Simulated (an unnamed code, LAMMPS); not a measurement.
# Settings and their price: Ca2+ FSI- in a fluorinated ether (TTE) and sulfolane at 330 K (167 atoms)

Density of this cell: 1.59 g/cm³. The cell holds 167 atoms: 32 F, 35 C, 29 O, 52 H, 13 S, 4 N and 2 Ca. Cell: a = 12.977 Å, b = 12.977 Å, c = 12.977 Å, α = 90.0°, β = 90.0°, γ = 90.0°. 3 a fluorinated ether (TTE), 5 sulfolane, 2 Ca2+, 4 FSI- placed at random, at 1.59 g/cm³; overlaps pushed apart, then 10 ps at 550 K with divalent ions of Li, Roberts, Chakravorty and Merz (J. Chem. Theory Comput. 9, 2733 (2013)); MMFF94 bonds, angles, torsions, charges and radii (Halgren, J. Comput. Chem. 17, 490 (1996)) in harmonic and 12-6 forms; charges of ions scaled by 0.8. Snapshot after 30 ps at 330 K and fixed volume.

Geometry: as built.

Reference run: Kohn-Sham DFT, PBE+D3(BJ), PAW (set soft_2), plane waves (unnamed code), cutoff 420 eV, Γ point, fixed occupations.

| Quantity | Value |
| --- | --- |
| r.m.s. force component | 0.9686 eV/Å |
| pressure | 1.874 GPa |
| gap (highest filled to lowest empty level) | 4.927 eV |
| SCF cycles | 11 |
| time | 50 s on 4 threads of Arm Neoverse V2, shared host |

Variants, in no order:
A. cutoff 300 eV
B. functional r2SCAN+D3(BJ) (500 eV)
C. k-mesh 2×2×2
D. cutoff 500 eV
E. functional BLYP+D3(BJ)

**Question.** Rank the variants by how far their forces lie from the reference's, least first.

C, D, A, E, B.

```tsv
variant	Δ force, r.m.s. (meV/Å)	share of r.m.s. force (%)
C. k-mesh 2×2×2	0.352	0.0364
D. cutoff 500 eV	3.48	0.360
A. cutoff 300 eV	100	10.4
E. functional BLYP+D3(BJ)	159	16.4
B. functional r2SCAN+D3(BJ) (500 eV)	258	26.6
```

[Logs are printed without paths, hosts, clocks, repeated set-up lines and the standing remarks that a program may print on its own settings, such as how far it seeks lower states.]

[Hosts, paths, dates, database ids (printed as entryN), source tags and the programs' standing remarks are cut or masked in the printed files.]

[The MMFF94 radii named for the starting cell were scaled by 0.96; in molecules described by MMFF94, hydrogen bound to N, O or S took a small fixed 12-6 site in their place.]
